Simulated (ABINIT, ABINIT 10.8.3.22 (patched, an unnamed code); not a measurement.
# BeTe (F-43m): changed settings of a GW run in ABINIT

A base run on BeTe (F-43m), then changed inputs.

Program: ABINIT 10.8.3.22 (patched build). Level of theory: LDA and many-body steps on it, plane waves. Results are calculated unless marked as measured.

The database entry behind the starting cell differs from later determinations by our own check (an axis about 1.5 % short against later determinations), so it need not match the best structure at ambient conditions.

### Step 1. The starting structure

It takes space group F-43m (No. 216, cubic). The conventional cell has a = 5.540 Å, b = 5.540 Å, c = 5.540 Å, α = 90.00°, β = 90.00°, γ = 90.00°. Nearest to Be lie 4 Te at 2.40 Å. Nearest to Te lie 4 Be at 2.40 Å. Farther neighbours and most contacts between anions are not listed.

The cell and positions come from the Crystallography Open Database and are kept as given unless a step says otherwise. Spin-orbit coupling is left out unless a step names it.

### Step 2. Screening, 4×4×4 mesh, 38 bands, screening to 114.3 eV

This step: ABINIT 10.8.3.22 (patched build); RPA screening on LDA, plane waves, norm-conserving pseudopotentials.

The RPA dielectric matrix is built and inverted for each q.

run.abi reads:

```
acell 3*1.0 Angstrom
rprim 
  0.000000000000 2.770000000000 2.770000000000
  2.770000000000 0.000000000000 2.770000000000
  2.770000000000 2.770000000000 -0.000000000000
ntypat 2
znucl 4 52
natom 2
typat 1 2
xred 
  0.000000000000 0.000000000000 0.000000000000
  0.250000000000 0.250000000000 0.250000000000
pp_dirpath "pseudos"
pseudos "Be.upf, Te.upf"
ecut 38
ngkpt 4 4 4
nshiftk 1
shiftk 0 0 0
kptopt 1
chksymbreak 0
istwfk *1
occopt 1
irdwfk 1
optdriver 3
nband 38
ecuteps 4.2
inclvkb 2
awtr 1
symchi 1
indata_prefix "in"
outdata_prefix "out"
tmpdata_prefix "tmp"
```

Command:

```
abinit run.abi > log
```

The log of the run:

```text
.Version 10.8.3.22 of ABINIT. v10.8.2 released Aug 2026.

 Symmetries : space group F-4 3 m (#216); Bravais cF (face-center cubic)
[... echo of the input left out ...]
== DATASET  1 ==================================================================
-   mpi_nproc: 1, omp_nthreads: -1 (-1 if OMP is not activated)

--- !DatasetInfo
iteration_state: {dtset: 1, }
dimensions: {natom: 2, nkpt: 8, mband: 38, nsppol: 1, nspinor: 1, nspden: 1, mpw: 3250, }
cutoff_energies: {ecut:  38.0, pawecutdg:  -1.0, }
electrons: {nelect:   2.00000000E+01, charge:   0.00000000E+00, occopt:   1.00000000E+00, tsmear:   1.00000000E-02, }

 SCREENING: Calculation of the susceptibility and dielectric matrices

 Based on a program developped by R.W. Godby, V. Olevano, G. Onida, and L. Reining.
 Incorporated in ABINIT by V. Olevano, G.-M. Rignanese, and M. Torrent.
.Using double precision arithmetic ; gwpc =  8

[... cell and pseudopotentials left out ...]
--------------------------------------------------------------------------------

 ==== K-mesh for the wavefunctions ====
 Number of points in the irreducible wedge :     8
[... list of points left out ...]
 Together with 24 symmetry operations and time-reversal symmetry
 yields    64 points in the full Brillouin Zone.

 ==== Q-mesh for the screening function ====
 Number of points in the irreducible wedge :     8
[... list of points left out ...]
 Together with 24 symmetry operations and time-reversal symmetry
 yields    64 points in the full Brillouin Zone.

 setmesh: FFT mesh size selected  =    27x   27x   27
          total number of points  =        19683

 vcoul_init : cutoff-mode = AUXILIARY_FUNCTION
 q-points for optical limit:   1
     1)      0.000010    0.000020    0.000030

- screening: taking advantage of time-reversal symmetry
- Maximum band index for partially occupied states nbvw = 10
- Remaining bands to be divided among processors   nbcw = 28
- Number of bands treated by each node ~28

 Number of electrons calculated from density =   20.0000; Expected =   20.0000
 average of density, n =  0.069721
 r_s =    1.5072
 omega_plasma =   25.4705 [eV]

 calculating chi0 at frequencies [eV] :
  1    0.000000E+00    0.000000E+00
  2    0.000000E+00    2.547051E+01

--------------------------------------------------------------------------------
  q-point number  1        q = ( 0.000000, 0.000000, 0.000000) [r.l.u.]
--------------------------------------------------------------------------------
[... chi0 elements left out ...]
 For q-point:  0.000010 0.000020 0.000030
  dielectric constant =   9.2587
  dielectric constant without local fields =  10.5380

  Average fulfillment of the sum rule on Im[epsilon] for q-point    1 :     43.36  [%]
[... wings left out ...]
  q-point number  2        q = ( 0.250000, 0.000000, 0.000000) [r.l.u.]
--------------------------------------------------------------------------------
[... chi0 elements left out ...]
  Average fulfillment of the sum rule on Im[epsilon] for q-point    2 :     60.95  [%]

 [... 6 further q-points ...]
```

Elapsed: 14 s, on 1 MPI rank of Arm Neoverse V2, shared host; peak memory 0.19 GiB.

This step gave:

```
ε∞ with local fields, on this mesh, along the program's q direction : 9.259
the same without local fields                                       : 10.54
plasma frequency                                                    : 25.47 eV
plane waves in the screening matrix                                 : 113
```

Local fields lower ε∞ by 12 %. On a Γ-centred mesh this coarse the value itself is usually too large, while a short band sum pulls it down.

### Step 3. Base

The self-energy is evaluated for the states that the input lists, and the levels follow from it, in one-shot runs by the linearised quasiparticle equation.

This step: G0W0 on LDA, plane waves, norm-conserving pseudopotentials.

Edit run.abi of step 2 so:

```diff
@@ -23,8 +23,17 @@
 irdwfk 1
-optdriver 3
+optdriver 4
 nband 38
+gwcalctyp 0
+ecutsigx 38
+symsigma 1
+nkptgw 2
+kptgw 
+  0.0000000000 0.0000000000 0.0000000000
+  0.5000000000 0.5000000000 0.0000000000
+bdgw 
+  8 13
+  9 12
 ecuteps 4.2
-inclvkb 2
-awtr 1
-symchi 1
+irdscr 1
+ppmodel 1
 indata_prefix "in"
```

Command:

```
abinit run.abi > log
```

The log of the run:

```text
.Version 10.8.3.22 of ABINIT. v10.8.2 released Aug 2026.

 Symmetries : space group F-4 3 m (#216); Bravais cF (face-center cubic)
[... echo of the input left out ...]
== DATASET  1 ==================================================================
-   mpi_nproc: 1, omp_nthreads: -1 (-1 if OMP is not activated)

--- !DatasetInfo
iteration_state: {dtset: 1, }
dimensions: {natom: 2, nkpt: 8, mband: 38, nsppol: 1, nspinor: 1, nspden: 1, mpw: 3250, }
cutoff_energies: {ecut:  38.0, pawecutdg:  -1.0, }
electrons: {nelect:   2.00000000E+01, charge:   0.00000000E+00, occopt:   1.00000000E+00, tsmear:   1.00000000E-02, }

 SIGMA: Calculation of the GW corrections

 Based on a program developped by R.W. Godby, V. Olevano, G. Onida, and L. Reining.
 Incorporated in ABINIT by V. Olevano, G.-M. Rignanese, and M. Torrent.
.Using double precision arithmetic ; gwpc =  8

[... cell and pseudopotentials left out ...]
--------------------------------------------------------------------------------

 ==== K-mesh for the wavefunctions ====
 Number of points in the irreducible wedge :     8
[... list of points left out ...]
 Together with 24 symmetry operations and time-reversal symmetry
 yields    64 points in the full Brillouin Zone.

 ==== Q-mesh for screening function ====
 Number of points in the irreducible wedge :     8
[... list of points left out ...]
 Together with 24 symmetry operations and time-reversal symmetry
 yields    64 points in the full Brillouin Zone.

 vcoul_init : cutoff-mode = AUXILIARY_FUNCTION
 q-points for optical limit:   1
     1)      0.000010    0.000020    0.000030
 setmesh: FFT mesh size selected  =    45x   45x   45
          total number of points  =        91125

 Number of electrons calculated from density =   20.0000; Expected =   20.0000
 average of density, n =  0.069721
 r_s =    1.5072
 omega_plasma =   25.4705 [eV]

 === KS Band Gaps ===
  >>>> For spin  1
   Minimum direct gap =   3.6005 [eV], located at k-point      :   0.0000  0.0000  0.0000
   Fundamental gap    =   1.7748 [eV], Top of valence bands at :   0.0000  0.0000  0.0000
                                       Bottom of conduction at :   0.5000  0.5000  0.0000
 SIGMA fundamental parameters:
 PLASMON POLE MODEL  1
 number of plane-waves for SigmaX                 3143
 number of plane-waves for SigmaC and W            113
 number of plane-waves for wavefunctions          3143
 number of bands                                    38
 number of independent spin polarizations            1
 number of spinorial components                      1
 number of k-points in IBZ                           8
 number of q-points in IBZ                           8
 number of symmetry operations                      24
 number of k-points in BZ                           64
 number of q-points in BZ                           64
 number of frequencies for dSigma/dE                 9
 frequency step for dSigma/dE [eV]                0.25
 number of omega for Sigma on real axis              0
 max omega for Sigma on real axis  [eV]           0.00
 zcut for avoiding poles [eV]                     0.10

 EPSILON^-1 parameters (SCR file):
 dimension of the eps^-1 matrix on file            113
 dimension of the eps^-1 matrix used               113
 number of plane-waves for wavefunctions          3143
 number of bands                                    38
 number of q-points in IBZ                           8
 number of frequencies                               2
 number of real frequencies                          1
 number of imag frequencies                          1

 matrix elements of self-energy operator (all in [eV])

 Perturbative Calculation

--- !SelfEnergy_ee
iteration_state: {dtset: 1, }
kpoint     : [   0.000,    0.000,    0.000, ]
spin       : 1
KS_gap     :    3.600
QP_gap     :    5.169
Delta_QP_KS:    1.569
data: !SigmaeeData |
     Band     E0 <VxcDFT>   SigX SigC(E0)      Z dSigC/dE  Sig(E)    E-E0       E
        8   4.477 -12.924 -15.485   1.835   0.808  -0.238 -13.510  -0.586   3.891
        9   4.477 -12.924 -15.485   1.835   0.808  -0.238 -13.510  -0.586   3.891
       10   4.477 -12.924 -15.485   1.835   0.808  -0.238 -13.510  -0.586   3.891
       11   8.077 -10.658  -5.759  -3.679   0.805  -0.242  -9.676   0.983   9.060
       12   8.077 -10.658  -5.759  -3.679   0.805  -0.242  -9.676   0.983   9.060
       13   8.077 -10.658  -5.759  -3.679   0.805  -0.242  -9.676   0.983   9.060

--- !SelfEnergy_ee
iteration_state: {dtset: 1, }
kpoint     : [   0.500,    0.500,    0.000, ]
spin       : 1
KS_gap     :    4.592
QP_gap     :    5.953
Delta_QP_KS:    1.362
data: !SigmaeeData |
     Band     E0 <VxcDFT>   SigX SigC(E0)      Z dSigC/dE  Sig(E)    E-E0       E
        9   1.660 -11.681 -14.969   2.426   0.791  -0.265 -12.363  -0.682   0.979
       10   1.660 -11.681 -14.969   2.426   0.791  -0.265 -12.363  -0.682   0.979
       11   6.252  -9.265  -4.980  -3.454   0.818  -0.222  -8.585   0.680   6.932
       12   7.107  -9.984  -5.491  -3.497   0.812  -0.231  -9.175   0.809   7.916

== END DATASET(S) ==============================================================
================================================================================

 -outvars: echo values of variables after computation  --------
           etotal      0.0000000000E+00
            nband          38
             nkpt           8
          spgroup         216
 [... the other variables as echoed above ...]

 Calculation completed.
```

Run time: 5.1 s. Hardware: 1 MPI rank; peak memory 0.24 GiB.

Numbers from this step:

```yaml
g0w0_gap_on_the_points_computed: 3.041 eV
starting_gap_on_the_mesh: 1.775 eV
k_of_the_valence_top: 0, 0, 0
k_of_the_conduction_bottom: 0.5, 0.5, 0
z_at_the_valence_top: 0.808
z_at_the_conduction_bottom: 0.818
least_direct_g0w0_gap_on_the_computed_points: 5.169 eV
```

The gap on the mesh goes from 1.77 eV to 3.04 eV, a correction of +1.27 eV.

### Step 4. Scissors in G

Edit run.abi of step 3 so:

```diff
@@ -38,2 +38,3 @@
 ppmodel 1
+mbpt_sciss 0.5 eV
 indata_prefix "in"
```

Command:

```
abinit run.abi > log
```

The log of the run:

```text
.Version 10.8.3.22 of ABINIT. v10.8.2 released Aug 2026.

 Symmetries : space group F-4 3 m (#216); Bravais cF (face-center cubic)
[... echo of the input left out ...]
== DATASET  1 ==================================================================
-   mpi_nproc: 1, omp_nthreads: -1 (-1 if OMP is not activated)

--- !DatasetInfo
iteration_state: {dtset: 1, }
dimensions: {natom: 2, nkpt: 8, mband: 38, nsppol: 1, nspinor: 1, nspden: 1, mpw: 3250, }
cutoff_energies: {ecut:  38.0, pawecutdg:  -1.0, }
electrons: {nelect:   2.00000000E+01, charge:   0.00000000E+00, occopt:   1.00000000E+00, tsmear:   1.00000000E-02, }

 SIGMA: Calculation of the GW corrections

 Based on a program developped by R.W. Godby, V. Olevano, G. Onida, and L. Reining.
 Incorporated in ABINIT by V. Olevano, G.-M. Rignanese, and M. Torrent.
.Using double precision arithmetic ; gwpc =  8

[... cell and pseudopotentials left out ...]
--------------------------------------------------------------------------------

 ==== K-mesh for the wavefunctions ====
 Number of points in the irreducible wedge :     8
[... list of points left out ...]
 Together with 24 symmetry operations and time-reversal symmetry
 yields    64 points in the full Brillouin Zone.

 ==== Q-mesh for screening function ====
 Number of points in the irreducible wedge :     8
[... list of points left out ...]
 Together with 24 symmetry operations and time-reversal symmetry
 yields    64 points in the full Brillouin Zone.

 vcoul_init : cutoff-mode = AUXILIARY_FUNCTION
 q-points for optical limit:   1
     1)      0.000010    0.000020    0.000030
 setmesh: FFT mesh size selected  =    45x   45x   45
          total number of points  =        91125

 Number of electrons calculated from density =   20.0000; Expected =   20.0000
[...]
max omega for Sigma on real axis  [eV]           0.00
 zcut for avoiding poles [eV]                     0.10
 scissor energy [eV]                              0.50

 EPSILON^-1 parameters (SCR file):
 dimension of the eps^-1 matrix on file            113
 dimension of the eps^-1 matrix used               113
 number of plane-waves for wavefunctions          3143
 number of bands                                    38
 number of q-points in IBZ                           8
 number of frequencies                               2
 number of real frequencies                          1
 number of imag frequencies                          1

 matrix elements of self-energy operator (all in [eV])

 Perturbative Calculation

--- !SelfEnergy_ee
iteration_state: {dtset: 1, }
kpoint     : [   0.000,    0.000,    0.000, ]
spin       : 1
KS_gap     :    3.600
QP_gap     :    5.229
Delta_QP_KS:    1.629
data: !SigmaeeData |
     Band     E0 <VxcDFT>   SigX SigC(E0)      Z dSigC/dE  Sig(E)    E-E0       E
        8   4.477 -12.924 -15.485   1.866   0.809  -0.236 -13.487  -0.562   3.915
        9   4.477 -12.924 -15.485   1.866   0.809  -0.236 -13.487  -0.562   3.915
       10   4.477 -12.924 -15.485   1.866   0.809  -0.236 -13.487  -0.562   3.915
[...]
--- !SelfEnergy_ee
iteration_state: {dtset: 1, }
kpoint     : [   0.500,    0.500,    0.000, ]
spin       : 1
KS_gap     :    4.592
QP_gap     :    6.011
Delta_QP_KS:    1.420
data: !SigmaeeData |
     Band     E0 <VxcDFT>   SigX SigC(E0)      Z dSigC/dE  Sig(E)    E-E0       E
[...]
11   6.252  -9.265  -4.980  -3.470   0.819  -0.221  -8.507   0.758   7.010
       12   7.107  -9.984  -5.491  -3.514   0.813  -0.230  -9.095   0.889   7.996

== END DATASET(S) ==============================================================
================================================================================

 -outvars: echo values of variables after computation  --------
           etotal      0.0000000000E+00
            nband          38
             nkpt           8
          spgroup         216
 [... the other variables as echoed above ...]

 Calculation completed.
```

Run time: 5.1 s. Hardware: 1 MPI rank; peak memory 0.24 GiB.

Numbers from this step:

```yaml
g0w0_gap_on_the_points_computed: 3.095 eV
starting_gap_on_the_mesh: 1.775 eV
k_of_the_valence_top: 0, 0, 0
k_of_the_conduction_bottom: 0.5, 0.5, 0
z_at_the_valence_top: 0.809
z_at_the_conduction_bottom: 0.819
least_direct_g0w0_gap_on_the_computed_points: 5.229 eV
```

### Step 5. Unknown plasmon-pole model

Edit run.abi of step 4 so:

```diff
@@ -37,4 +37,3 @@
 irdscr 1
-ppmodel 1
-mbpt_sciss 0.5 eV
+ppmodel 7
 indata_prefix "in"
```

Command:

```
abinit run.abi > log
```

The log of the run:

```text
.Version 10.8.3.22 of ABINIT. v10.8.2 released Aug 2026.

 Symmetries : space group F-4 3 m (#216); Bravais cF (face-center cubic)
================================================================================
 Values of the parameters that define the memory need of the present run
     intxc =       0    ionmov =       0      iscf =       7    lmnmax =       6
     lnmax =       6     mgfft =      45  mpssoang =       3    mqgrid =    3001
     natom =       2  nloc_mem =       1    nspden =       1   nspinor =       1
    nsppol =       1      nsym =      24    n1xccc =    2501    ntypat =       2
    occopt =       1   xclevel =       1
-    mband =          38        mffmem =           1         mkmem =           8
       mpw =        3250          nfft =       91125          nkpt =           8
================================================================================
  Rough estimation (10% accuracy) of disk space for files :
================================================================================

--------------------------------------------------------------------------------
------------- Echo of variables that govern the present computation ------------
--------------------------------------------------------------------------------
 -outvars: echo values of preprocessed input variables --------
            acell      1.8897261259E+00  1.8897261259E+00  1.8897261259E+00 Bohr

             bdgw           8      13       9      12
      chksymbreak           0
             ecut      3.80000000E+01 Hartree
          ecuteps      4.20000000E+00 Hartree
         ecutsigx      3.80000000E+01 Hartree
          ecutwfn      3.80000000E+01 Hartree
-          fftalg         112
           irdscr           1
           irdwfk           1

[...]
--- l  ekb(1:nproj) -->
[...]
pspatm: atomic psp has been read  and splines computed

- Te Generated using ONCVPSP code by D. R. Hamann
- 52.00000  16.00000  180309                  znucl, zion, pspdat
12 -1012 2 -1 1278                            pspcod,pspxc,lmax,lloc,mmax
     nproj     2     2     2
  pspatm : epsatm=   36.15519577
         --- l  ekb(1:nproj) -->
[...]
1    5.754725    1.077586
             2   -5.964186   -1.845108
 pspatm: atomic psp has been read  and splines computed

   7.77942028E+02                                ecore*ucvol(ha*bohr**3)
--------------------------------------------------------------------------------

 ==== K-mesh for the wavefunctions ====
 Number of points in the irreducible wedge :     8
 Reduced coordinates and weights :

     1)     0.00000000E+00  0.00000000E+00  0.00000000E+00       0.01563
     2)     2.50000000E-01  0.00000000E+00  0.00000000E+00       0.12500
     3)     5.00000000E-01  0.00000000E+00  0.00000000E+00       0.06250
[...]
Together with 24 symmetry operations and time-reversal symmetry
 yields    64 points in the full Brillouin Zone.

 ==== Q-mesh for screening function ====
 Number of points in the irreducible wedge :     8
 Reduced coordinates and weights :

[...]
7)     5.00000000E-01  5.00000000E-01  0.00000000E+00       0.04688
     8)    -2.50000000E-01  5.00000000E-01  2.50000000E-01       0.09375

 Together with 24 symmetry operations and time-reversal symmetry
 yields    64 points in the full Brillouin Zone.

 vcoul_init : cutoff-mode = AUXILIARY_FUNCTION
 q-points for optical limit:   1
     1)      0.000010    0.000020    0.000030
 setmesh: FFT mesh size selected  =    45x   45x   45
          total number of points  =        91125

 Number of electrons calculated from density =   20.0000; Expected =   20.0000
 average of density, n =  0.069721
 r_s =    1.5072
 omega_plasma =   25.4705 [eV]

--- !BUG
message: |
    Wrong ppm%model: 7

  Action: contact ABINIT group (please attach the output of `abinit -b`)

--- from the log ---
Wrong ppm%model: 7
```

It took 1.5 s on 1 MPI rank; peak memory 0.2 GiB.

The run stopped with an error after 1.5 s.

The program's words: Wrong ppm%model: 7

The fault put into this input: unknown plasmon-pole model.

### Step 6. Side by side

Times are wall times on 1 MPI rank of Arm Neoverse V2, shared host, good to a factor of about two. A run's time includes the screening step that it read.

| run | mesh | bands | screening cutoff (eV) | DFT gap (eV) | gap on the mesh (eV) | direct (eV) | ε∞ used | time |
| --- | --- | --- | --- | --- | --- | --- | --- | --- |
| base | 4×4×4 | 38 | 114.3 | 1.775 | 3.041 | 5.169 | 9.26 | 19 s |
| scissors in G | 4×4×4 | 38 | 114.3 | 1.775 | 3.095 | 5.229 | 9.26 | 19 s |

### Step 7. What came out

| Item | Value |
| --- | --- |
| base | 3.041 eV |
| scissors in G | 3.095 eV |
| known limits | not at the basis limit; exchange with frozen shells missing; no spin-orbit coupling; coarse k mesh |

Scissors in G: +0.054 eV against base (keys changed: mbpt_sciss). Bands and cutoff are finite, so the gap is not at the basis limit. The miss can reach some tenths of an eV and take either sign; the mesh is an error of its own. In the G0W0 runs levels were corrected at 2 k points alone, so a gap called «on the mesh» is the least over those, and an edge elsewhere would be missed. The 4×4×4 mesh is coarse for this cell, which bears on the long-range parts of exchange and screening. The norm-conserving file of at least one element keeps a d shell over frozen s and p shells of the same row. Exchange with those shells is missing from the self-energy, an error of 0.3 to 0.9 eV in cases checked, whose sign depends on which edge lies on those atoms. The many-body steps are scalar-relativistic: spin-orbit coupling is not in them.

[Paths, hosts, dates, memory and timing lines, banners, echoed tables and standing remarks are left out of the program output.]

[Logs are printed without paths, hosts, clocks, repeated set-up lines and the standing remarks that a program may print on its own settings, such as how far it seeks lower states.]

[Runs of the session that timed out or met a known fault of the program may be left out.]

[Hosts, paths, dates, database ids (printed as entryN), source tags and the programs' standing remarks are cut or masked in the printed files.]

[G0W0 gaps are taken among the corrected bands and points alone; a level outside them can change the order at an edge.]

[Where the unnamed code stands beside ABINIT at settings called matched, ABINIT's density can come from a denser mesh and the files from another edition; pairs whose starting gaps differed by over 0.03 eV were left out, so agreement reads better than it is.]
